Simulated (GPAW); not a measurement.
# Ti K-edge XANES of LiTiO2 (R3m), part 4 of 4

How does the Ti K edge of LiTiO2 (R3m) move when the bonds are compressed or stretched?

GPAW 26.7.0; X-ray absorption from dipole matrix elements to empty bands, plane-wave PAW LDA.

So far. Step 6 (Spectrum with XCH, Ti atom 1): Against the first run the r.m.s. difference is 16 %. A shift of +0.6 eV leaves 9 %. The highest intensity below 24 eV goes from 18.1 eV (2.52) to 18.9 eV (2.62). Step 8 (Spectrum with XCH, Ti atom 1): This run also has another mesh (4×4×4 against 5×5×5), so the 9 % r.m.s. difference can't be laid on the changed setting alone. The highest intensity below 24 eV goes from 18.1 eV (2.52) to 17.6 eV (2.48).

## 10. Spectrum with XCH, Ti atom 1

Shorter bonds are expected to push antibonding states and scattering resonances up, and longer ones down; the cell is scaled to test that.

Changed against the first core-hole run: volume scale from 1 to 1.06.

xas.py reads:

```python
import numpy as np
from ase import Atoms
from ase.parallel import parprint, paropen
from gpaw import GPAW, PW, FermiDirac, Mixer, MixerDif, setup_paths
from gpaw.test import gen
setup_paths.insert(0, '.')
gen('Ti', name='fch1s', xcname='LDA', corehole=(1, 0, 1), write_xml=True)
from gpaw.mpi import world
world.barrier()

atoms = Atoms('Ti4O8Li4',
    cell=[[-5.94928916, 0, 0],
     [2.97464458, -5.15223555, 0],
     [2.97464458, -1.71741185, 5.32858923]],
    scaled_positions=[[0.001256, 0.998744, 0.003768],
     [0.501256, 0.498744, 0.003768],
     [0.501256, 0.998744, 0.003768],
     [0.001256, 0.498744, 0.003768],
     [0.411449, 0.588551, 0.234347],
     [0.911449, 0.088551, 0.234347],
     [0.911449, 0.588551, 0.234347],
     [0.411449, 0.088551, 0.234347],
     [0.592647, 0.407353, 0.777941],
     [0.092647, 0.907353, 0.777941],
     [0.092647, 0.407353, 0.777941],
     [0.592647, 0.907353, 0.777941],
     [0.827982, 0.172018, 0.483946],
     [0.327982, 0.672018, 0.483946],
     [0.327982, 0.172018, 0.483946],
     [0.827982, 0.672018, 0.483946]],
    pbc=True)
atoms.calc = calc = GPAW(legacy_gpaw=True, mode=PW(500), xc='LDA', setups={0: 'fch1s'},
    kpts={'size': (4, 4, 4), 'gamma': True}, occupations=FermiDirac(0.1),
    charge=-1, mixer=Mixer(0.1, 5, 50), maxiter=150,
    convergence={'density': 0.0001}, txt='scf.txt')
energy = atoms.get_potential_energy() + calc.get_reference_energy()
ef = calc.get_fermi_level()
out = dict(energy=energy, fermi=ef, forces=atoms.get_forces().tolist())
parprint(f'all-electron energy {energy:.4f} eV, Fermi level {ef:.4f} eV')
ev = np.array([[calc.get_eigenvalues(k, s) for k in range(len(calc.get_ibz_k_points()))] for s in range(calc.get_number_of_spins())])
out['homo'], out['lumo'], out['counts'] = ev[ev < ef].max(), ev[ev > ef].min(), sorted(set((ev < ef).sum((0, 2)).tolist()))
out['filled'] = (ev[:, 0] < ef).sum(1).tolist()

from ase.units import Ha
from gpaw.xas import dipole_matrix_elements
nb = int(calc.get_number_of_electrons() / 2) + 120
top, nb = nb, nb + 8 + nb // 12
nscf = calc.fixed_density(kpts={'size': (4, 4, 4), 'gamma': True}, nbands=nb,
    convergence={'bands': top, 'eigenstates': 1e-5}, maxiter=60, txt='nscf.txt')
cell = atoms.cell.array
ops = [cell.T @ U.T @ np.linalg.inv(cell.T) for U in nscf.wfs.kd.symmetry.op_scc]
E = np.arange(-6, 34, 0.1)
fwhm = np.interp(E, [4, 25], [0.94, 3.5])
Y, X, zero, highest = 0, 0, 1e9, 1e9
for spin in range(nscf.get_number_of_spins()):
    wfs = nscf.wfs
    A = dipole_matrix_elements(wfs.setups[0])
    eps = np.zeros((wfs.kd.nibzkpts, nb))
    d = np.zeros((3, A.shape[1], wfs.kd.nibzkpts, nb), complex)
    for kpt in wfs.kpt_u:
        if kpt.s == spin and 0 in kpt.P_ani:
            eps[kpt.k] = kpt.eps_n * Ha
            d[:, :, kpt.k] = (kpt.weight * wfs.nspins / 2) ** 0.5 * np.inner(A, kpt.P_ani[0])
    world.sum(eps)
    world.sum(d)
    T = np.einsum('amkn,bmkn->abkn', d, d.conj()).real
    T = sum(np.einsum('ai,ijkn,bj->abkn', R, T, R) for R in ops) / len(ops)
    empty = eps > ef
    zero, highest = min(zero, eps[empty].min()), min(highest, eps[:, top - 1].min())
    lines = [(eps, T, empty)] if spin == 0 else lines + [(eps, T, empty)]
for eps, T, empty in lines:
    f = np.einsum('aakn->akn', T).reshape(3, -1)
    x = eps.ravel() - zero
    w = np.interp(x, E, fwhm) / 2.35482
    g = np.exp(-0.5 * ((E[:, None] - x) / w) ** 2) / (w * (2 * np.pi) ** 0.5)
    Y = Y + (f * empty.ravel()) @ g.T
    X = X + (f * ~empty.ravel()) @ g.T
out.update(E=E.round(2).tolist(), xas=Y.tolist(), xes=X.tolist(), zero=zero, valid=highest - zero, nk=len(eps), nb=nb)
for i in range(0, len(E), 10):
    parprint(f'{E[i]:7.2f}', *(f'{v:10.3e}' for v in Y[:, i]))
import json
with paropen('out.json', 'w') as f:
    json.dump(out, f)
```

On the command line:

```sh
OMP_NUM_THREADS=1 mpirun -n 2 gpaw python xas.py
```

Numbers of over 12 decimals in the logs are rounded to 6 here.

What it wrote:

```text
Input parameters:
  charge: -1
  convergence: {density: 0.0001}
  kpts: {gamma: True,
         size: (4, 4, 4)}
  maxiter: 150
  mixer: {backend: pulay,
          beta: 0.1,
          method: separate,
          nmaxold: 5,
          weight: 50}
  mode: {ecut: 500.0,
         name: pw}
  occupations: {fixmagmom: False,
                name: fermi-dirac,
                width: 0.1}
  setups: {0: fch1s}

Initialize ...

[...]
warnings.warn('Using symmetrized grid: ({},{},{}).\n'.format(*N_c))
<dir> UserWarning: Initial realspace grid (32,32,35) inconsistent with symmetries.
  warnings.warn(
<dir> UserWarning: Using symmetrized grid: (35,35,35).

  warnings.warn('Using symmetrized grid: ({},{},{}).\n'.format(*N_c))
all-electron energy -104870.5763 eV, Fermi level 6.6561 eV
[...]
32.00  5.752e-07  5.752e-07  2.736e-07
  33.00  4.770e-07  4.771e-07  2.645e-07
[key lines of the parts left out:]
Converged after 22 iterations.
Dipole moment: (-4.502687, 2.599626, -2.406856) |e|*Ang
Free energy:   -135.550370
Fermi level: 6.65607
```

Elapsed: 6.2 min, on 2 MPI ranks of Arm Neoverse V2, shared host; peak memory 0.66 GiB.

| E (eV) | first run | this run |
| --- | --- | --- |
| -2.0 | 0.00 | 0.00 |
| -1.0 | 0.00 | 0.00 |
| 0.0 | 0.01 | 0.00 |
| 1.0 | 0.01 | 0.01 |
| 2.0 | 0.03 | 0.04 |
| 3.0 | 0.06 | 0.05 |
| 4.0 | 0.04 | 0.07 |
| 5.0 | 0.28 | 0.38 |
| 6.0 | 0.41 | 0.36 |
| 7.0 | 0.42 | 0.63 |
| 8.0 | 1.10 | 1.09 |
| 9.0 | 1.00 | 0.78 |
| 10.0 | 0.75 | 0.70 |
| 11.0 | 0.75 | 0.88 |
| 12.0 | 1.08 | 1.28 |
| 13.0 | 1.47 | 1.58 |
| 14.0 | 1.67 | 1.60 |
| 15.0 | 1.59 | 1.56 |
| 16.0 | 1.60 | 1.92 |
| 17.0 | 2.11 | 2.43 |
| 18.0 | 2.52 | 2.25 |
| 19.0 | 2.21 | 1.68 |
| 20.0 | 1.67 | 1.30 |
| 21.0 | 1.33 | 1.08 |
| 22.0 | 1.14 | 0.97 |
| 23.0 | 1.05 | 0.95 |
| 24.0 | 1.02 | 0.93 |
| 25.0 | 0.99 | 0.88 |
| 26.0 | 0.95 | 0.86 |
| 27.0 | 0.93 | 0.92 |
| 28.0 | 0.96 | 1.02 |
| 29.0 | 1.06 | 1.10 |
| 30.0 | 1.15 | 1.12 |
| 31.0 | 1.17 | 1.07 |
| 32.0 | 1.13 | 0.96 |

This run also has another mesh (4×4×4 against 5×5×5), so the 15 % r.m.s. difference can't be laid on the changed setting alone. The highest intensity below 24 eV goes from 18.1 eV (2.52) to 17.3 eV (2.46).

The photon energy of the zero moves by +0.14 eV.

## 11. The volumes side by side

| volume | nearest distance (Å) | shift of the zero (eV) | maximum 1 (eV above own zero) | maximum 2 (eV above own zero) | maximum 3 (eV above own zero) | maximum 4 (eV above own zero) |
| --- | --- | --- | --- | --- | --- | --- |
| 0.94 | 2.015 | -0.16 | 5.9 | 8.8 | 14.6 | 18.9 |
| 1 | 2.057 | +0.00 | 5.6 | 8.4 | 14.1 | 18.1 |
| 1.03 | 2.077 | +0.07 | 5.5 | 8.1 | 13.7 | 17.6 |
| 1.06 | 2.097 | +0.14 | 5.4 | 7.9 | 13.5 | 17.3 |

The curves, each shifted by its zero's change so that they share one photon-energy axis, counted from the zero at V × 1:

| E (eV) | V × 0.94 | V × 1 | V × 1.03 | V × 1.06 |
| --- | --- | --- | --- | --- |
| -2.0 | 0.00 | 0.00 | 0.00 | 0.00 |
| -1.0 | 0.00 | 0.00 | 0.00 | 0.00 |
| 0.0 | 0.01 | 0.01 | 0.00 | 0.00 |
| 1.0 | 0.01 | 0.01 | 0.01 | 0.01 |
| 2.0 | 0.03 | 0.03 | 0.04 | 0.04 |
| 3.0 | 0.06 | 0.06 | 0.05 | 0.05 |
| 4.0 | 0.04 | 0.04 | 0.05 | 0.05 |
| 5.0 | 0.27 | 0.28 | 0.33 | 0.33 |
| 6.0 | 0.43 | 0.41 | 0.39 | 0.39 |
| 7.0 | 0.37 | 0.42 | 0.50 | 0.54 |
| 8.0 | 1.06 | 1.10 | 1.12 | 1.09 |
| 9.0 | 1.22 | 1.00 | 0.87 | 0.81 |
| 10.0 | 0.85 | 0.75 | 0.72 | 0.71 |
| 11.0 | 0.75 | 0.75 | 0.79 | 0.83 |
| 12.0 | 0.98 | 1.08 | 1.16 | 1.23 |
| 13.0 | 1.38 | 1.47 | 1.53 | 1.56 |
| 14.0 | 1.72 | 1.67 | 1.63 | 1.61 |
| 15.0 | 1.69 | 1.59 | 1.55 | 1.55 |
| 16.0 | 1.56 | 1.60 | 1.71 | 1.84 |
| 17.0 | 1.81 | 2.11 | 2.28 | 2.39 |
| 18.0 | 2.42 | 2.52 | 2.44 | 2.31 |
| 19.0 | 2.58 | 2.21 | 1.94 | 1.75 |
| 20.0 | 2.12 | 1.67 | 1.46 | 1.33 |
| 21.0 | 1.63 | 1.33 | 1.19 | 1.10 |
| 22.0 | 1.36 | 1.14 | 1.04 | 0.98 |
| 23.0 | 1.22 | 1.05 | 0.99 | 0.95 |
| 24.0 | 1.14 | 1.02 | 0.97 | 0.93 |
| 25.0 | 1.12 | 0.99 | 0.93 | 0.89 |
| 26.0 | 1.09 | 0.95 | 0.89 | 0.86 |
| 27.0 | 1.05 | 0.93 | 0.90 | 0.91 |
| 28.0 | 1.01 | 0.96 | 0.98 | 1.00 |
| 29.0 | 1.04 | 1.06 | 1.08 | 1.10 |
| 30.0 | 1.14 | 1.15 | 1.14 | 1.12 |
| 31.0 | 1.22 | 1.17 | 1.13 | 1.08 |
| 32.0 | 1.23 | 1.13 | 1.06 | 0.98 |

## 12. What came out

- absorber and edge: Ti K, atom 1 of the ground-state input (counted from 1)
- surroundings: 3 O at 2.06 Å and 3 O at 2.07 Å (octahedral, site symmetry 3m)
- highest intensity below 24 eV: 18.1 eV above the zero, height 2.52
- photon energy of the zero, with the added terms: 4948.0 eV (raw 4970.6 eV; LDA puts this hole about 13 eV below PBE, itself good to a few eV)

In words: From V × 0.94 to V × 1.06 the nearest distance grows by 0.082 Å and the zero moves by +0.30 eV. Above their own zero, the maxima move from 5.9 to 5.4 eV, from 8.8 to 7.9 eV, from 14.6 to 13.5 eV and from 18.9 to 17.3 eV. The one highest in energy moves most, in the direction that the rule ΔE·R² ≈ constant for scattering resonances gives. The meshes differ between volumes, which adds to the changes. The Ti K edge of atom 1, with 3 O at 2.06 Å and 3 O at 2.07 Å (octahedral, site symmetry 3m), has its highest intensity of the first 24 eV at 18.1 eV above the zero, near 4966 eV in photon energy (LDA puts this hole about 13 eV below PBE, itself good to a few eV), 2.5 times the mean level of the first 20 eV (Gaussian full width 0.94 eV up to 4 eV, rising linearly to 3.5 eV at 25 eV). At the Ti K edge of atom 1 polarisation matters most near 17.6 eV, where the curves differ by 1.3 on this scale. The strongest dipole feature below the main edge lies at 5.6 eV (height 0.46); the site lacks an inversion centre, which allows local p–d mixing besides the mixing with the neighbours' empty states; the run doesn't separate the two. The primitive cell holds an odd number of electrons, so a spin-paired run has to come out metallic; that is right for a metal, but some such compounds are magnetic or distorted insulators. Quadrupole 1s→3d transitions, which feed the pre-edge, are not in the dipole spectrum. The holes are only 5.8 Å apart, so the shape is probably not converged with cell size; no larger cell was run here. The mesh is coarse (0.26 Å⁻¹ between points), so small maxima may be mesh ripples. Lifetime broadening is put in by hand, and intensities beyond about 20 eV depend on it and on the partial waves. The structure is a computed Materials Project entry and may be a hypothetical form.

[Banner, clock and machine lines of the logs are left out without a mark of their own.]

[Logs are printed without paths, hosts, clocks, repeated set-up lines and the standing remarks that a program may print on its own settings, such as how far it seeks lower states.]

[Hosts, paths, dates, database ids (printed as entryN), source tags and the programs' standing remarks are cut or masked in the printed files.]

[Lists of maxima count a maximum above −3 eV only where it reaches 4 % of the highest in the window and stands out from its surroundings by 2 % of it (1.5 % where it reaches 55 %); shoulders and weaker maxima are passed over, and of the rest the first, up to two pre-edge ones and the few strongest are named.]
